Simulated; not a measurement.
**LaMnO3: the spin model worked by hand**

Given the computed couplings of LaMnO3, work out by hand what they imply, and check the program's own numbers.

Calculated with an electronic-structure code; PBEsol with U = 4 eV on Mn d; plane-wave spin-polarised DFT, collinear, default PAW files, exchange couplings from one run's states.

In doubt: warnings of the run leave room for a lower electronic state (in some of the runs), so energies may not be the lowest and differences between runs may mislead; couplings from runs with rigid moments are approximate, which bears on exchange couplings and what follows from them.

## (1) Set-up

The structure is orthorhombic, space group Pnma (No. 62). Conventional cell: a = 5.747 Å, b = 7.693 Å, c = 5.537 Å, α = 90.00°, β = 90.00°, γ = 90.00°. La has 8 O at 2.43 to 2.70 Å nearest. Nearest to Mn lie 6 O at 1.91 to 2.18 Å. Nearest to O lie 2 Mn at 1.97 Å and 2 La at 2.43 to 2.56 Å. Nearest to O lie 2 Mn at 1.91 to 2.18 Å and 3 La at 2.46 to 2.70 Å. Farther neighbours and most contacts between anions are not listed.

## (2) Given

File input.yaml:

```yaml
crystal:
  lattice:
    - [5.7473, 0.0, 0.0]
    - [0.0, 7.6929, 0.0]
    - [0.0, 0.0, 5.5367]
  atoms:
    - { symbol: La, position: [0.049, 0.25, 0.9922] }
    - { symbol: La, position: [0.951, 0.75, 0.0078] }
    - { symbol: La, position: [0.451, 0.75, 0.4922] }
    - { symbol: La, position: [0.549, 0.25, 0.5078] }
    - { symbol: Mn, position: [0.0, 0.0, 0.5], spin: 3.3 }
    - { symbol: Mn, position: [0.0, 0.5, 0.5], spin: 3.3 }
    - { symbol: Mn, position: [0.5, 0.0, 0.0], spin: 3.3 }
    - { symbol: Mn, position: [0.5, 0.5, 0.0], spin: 3.3 }
    - { symbol: O, position: [0.4874, 0.25, 0.0745] }
    - { symbol: O, position: [0.5126, 0.75, 0.9255] }
    - { symbol: O, position: [0.0126, 0.75, 0.5745] }
    - { symbol: O, position: [0.9874, 0.25, 0.4255] }
    - { symbol: O, position: [0.3066, 0.0384, 0.7256] }
    - { symbol: O, position: [0.6934, 0.5384, 0.2744] }
    - { symbol: O, position: [0.1934, 0.9616, 0.2256] }
    - { symbol: O, position: [0.8066, 0.4616, 0.7744] }
    - { symbol: O, position: [0.6934, 0.9616, 0.2744] }
    - { symbol: O, position: [0.3066, 0.4616, 0.7256] }
    - { symbol: O, position: [0.8066, 0.0384, 0.7744] }
    - { symbol: O, position: [0.1934, 0.5384, 0.2256] }
magnetization:
  spin_polarized: true
kpoints:
  mp_grid: { grid: [6, 4, 6] }
  band_path:
    path:
      - [0.0, 0.0, 0.0]
      - [0.5, 0.0, 0.0]
      - [0.5, 0.5, 0.0]
      - [0.0, 0.0, 0.0]
      - [0.0, 0.0, 0.5]
      - [0.5, 0.5, 0.5]
      - [0.0, 0.5, 0.0]
    npoints: 11
hamiltonian:
  xc: pbesol
  hubbard:
    sites: [{ species: Mn, l: d, u_eff: 4.0, starting_ns: occupation_matrices }]
scf:
  occupations: { method: fermi_dirac, width: 0.1 }
  lower_state_search: "off"
output:
  write_bands: true
  eigenstates:
    nscf_kmesh: { grid: [6, 6, 6] }
    top_band: c176
    exchange_couplings: { magnetic: [{ species: Mn }] }
checkpoint:
  read: ground.run
```

Command:

```
> dft run input.yaml --threads 32 --pin off --max-ram 143360MiB --backend cuda --events-out ev --progress --plain --runs-dir out
```

Numbers of over 12 decimals in the logs are rounded to 6 here.

What it wrote:

```text
Warning: checkpoint.read: this deck types DFT+U occupations (hamiltonian.hubbard.sites[].starting_ns) that are not shown to be those of the saved run. The run lays them and its moments on the saved charge alone, without the saved matrices and orbitals. Where it can, it adopts starting moments for atoms that the deck gives none. It can end on another state than the saved one. A deck that types no starting_ns takes the saved state as far as its other differences allow
[...]
k-point 47 ↓: bands = ["-64.7595", "-64.7595", "-64.7595", "-64.7595", "-34.0720", "-34.0720", "-34.0720", "-34.0720", "-33.7678", "-33.7678", "-33.7678", "-33.7678", "-33.2421", "-33.2421", "-33.2421", "-33.2421", "-18.8148", "-18.8148", "-18.8148", "-18.8148", "-6.3941", "-6.3941", "-6.3941", "-6.3941", "-5.4508", "-5.4508", "-5.4508", "-5.4508", "-4.9978", "-4.9978", "-4.9978", "-4.9978", "-2.4534", "-2.4534", " [...]
Occupation matrices written to <dir>
[key lines of the parts left out:]
SCF converged after 11 iterations
```

Elapsed: 56 s, on 1 × NVIDIA GB200 with 32 threads of Arm Neoverse V2, shared host; peak memory 7.6 GiB.

This run about the ferromagnetic state, at constrained moments, gave the couplings below. The convention is E = −Σ J_ij e_i·e_j over ordered pairs of unit vectors, so every pair counts twice and J > 0 favours parallel moments. The Mn atoms that carry the moments see the same couplings, so one of them stands for all; s is +1 for neighbours whose moment is parallel in this state and −1 for opposed ones.

| distance (Å) | neighbours z | s | J (meV) |
| --- | --- | --- | --- |
| 3.85 | 2 | +1 | 3.77 |
| 3.99 | 4 | +1 | 10.2 |
| 5.54 | 2 | +1 | -0.0749 |
| 5.54 | 4 | +1 | 0.0954 |
| 5.54 | 4 | +1 | 0.125 |

Shells beyond 5.54 Å are left out: from this cut on the running sum stays, over the next shells, within 2.5 % of the sum out to 8.9 Å, so closeness to the program's value is partly built in; the exercise shows the formula.

## (3) Mean-field temperature

In mean field each spin sees h = 2 J₀ m along its own direction, with J₀ = Σ z s J (the 2 comes from counting each pair twice). For classical unit spins m = coth x − 1/x with x = h/k_BT, which is x/3 for small x, so order sets in at k_BT = 2 J₀/3.

| distance (Å) | z × s × J | term (meV) | running J₀ (meV) | 2 J₀/3k_B (K) |
| --- | --- | --- | --- | --- |
| 3.85 | 2 × (+1) × (3.77) | 7.54 | 7.54 | 58.3 |
| 3.99 | 4 × (+1) × (10.2) | 40.8 | 48.3 | 374 |
| 5.54 | 2 × (+1) × (-0.0749) | -0.150 | 48.2 | 373 |
| 5.54 | 4 × (+1) × (0.0954) | 0.382 | 48.6 | 376 |
| 5.54 | 4 × (+1) × (0.125) | 0.5 | 49.1 | 380 |

With k_B = 0.08617 meV/K: T = 2 × 49.07 / (3 × 0.08617) = 380 K. The program, summing all shells, gives 385 K.

## (4) Energies of other orders

The energy of a collinear order is −Σ z s J a spin, with the signs s of that order. Summed by program over every pair out to 8.9 Å, against the free energies of self-consistent runs at a smearing of 0.1 eV (meV a magnetic atom, above «ferro ++++»; q in fractions of the reciprocal vectors of the smallest cell):

| typed order | from the couplings | self-consistent | largest moment (μB) |
| --- | --- | --- | --- |
| antiferro q=(1/2,0,1/2) +−+−+−−+ | 48.7 | 49.8 | 3.35 |
| antiferro q=(0,0,1/2) +−−++−−+ | 56.2 | 53.9 | 3.28 |
| antiferro ++−− | 83.8 | 88.2 | 3.26 |
| antiferro +−−+ | 97.3 | 105 | 3.23 |

## (5) Outcome

```yaml
j0_from_the_table: 49.1 meV
mean_field_temperature_by_hand: 380 K
mean_field_temperature_of_the_program: 385 K
```

What this shows: The table gives J₀ = 49.1 meV and a mean-field temperature of 380 K, 1.3 % from the program's value. Summed by distance, the neighbours at 3.99 Å support the order most, with 40.8 meV. The couplings miss the energies of the other orders by up to 8 %; leaving out the last 1 Å of pairs moves the sums by up to 0.536 meV. Fluctuations lower the estimate: 250 K by Tyablikov, against 385 K in mean field. The measured 140 K (Neel temperature of A-type canted antiferromagnetic order; “Complex interplay of 3d and 4f magnetism in La:GdMnO3” (2003, arxiv:cond-mat/0311249)) is not set against the computed temperatures: the state computed is of another kind than the measured one, or its couplings lead away from it.

**Limits.** Couplings at another state differ pair by pair by 15 % of their summed size (both at rigid moments); this tests the other formula, not the couplings tabled. In sibling runs with other settings (the Hubbard U, the kind of rotation, the functional and Hund's J; 1 of 6 at rigid moments) the mean-field temperature, where this order stays the lowest by its couplings, runs from 275 to 451 K; it is not, or not firmly, in 1 (U = 0). This exercise is set only for crystals whose listed pairs give the program's mean-field value within 4 %, so that agreement is no test of the method. Temperatures are for classical spins of fixed length. The cell is a database entry; whether it is the phase that this substance takes at low temperature was not checked, so the results belong to this structure alone. The program's own search for lower states was off in the run that this rests on. This state has no gap, for one spin at least. Whether the real crystal is a metal was not checked: correlation or a distortion that this level or cell lacks can open a gap in such compounds, and a U can create order in a metal.

[Logs and program files are shortened in this print: banners, set-up blocks, solver, clock and traceback lines can be left out without a mark of their own.]

[Logs are printed without paths, hosts, clocks, repeated set-up lines and the standing remarks that a program may print on its own settings, such as how far it seeks lower states.]

[Hosts, paths, dates, database ids (printed as entryN), source tags and the programs' standing remarks are cut or masked in the printed files.]

[Where a cell is said to come from a database of computed structures, the database is the Materials Project.]
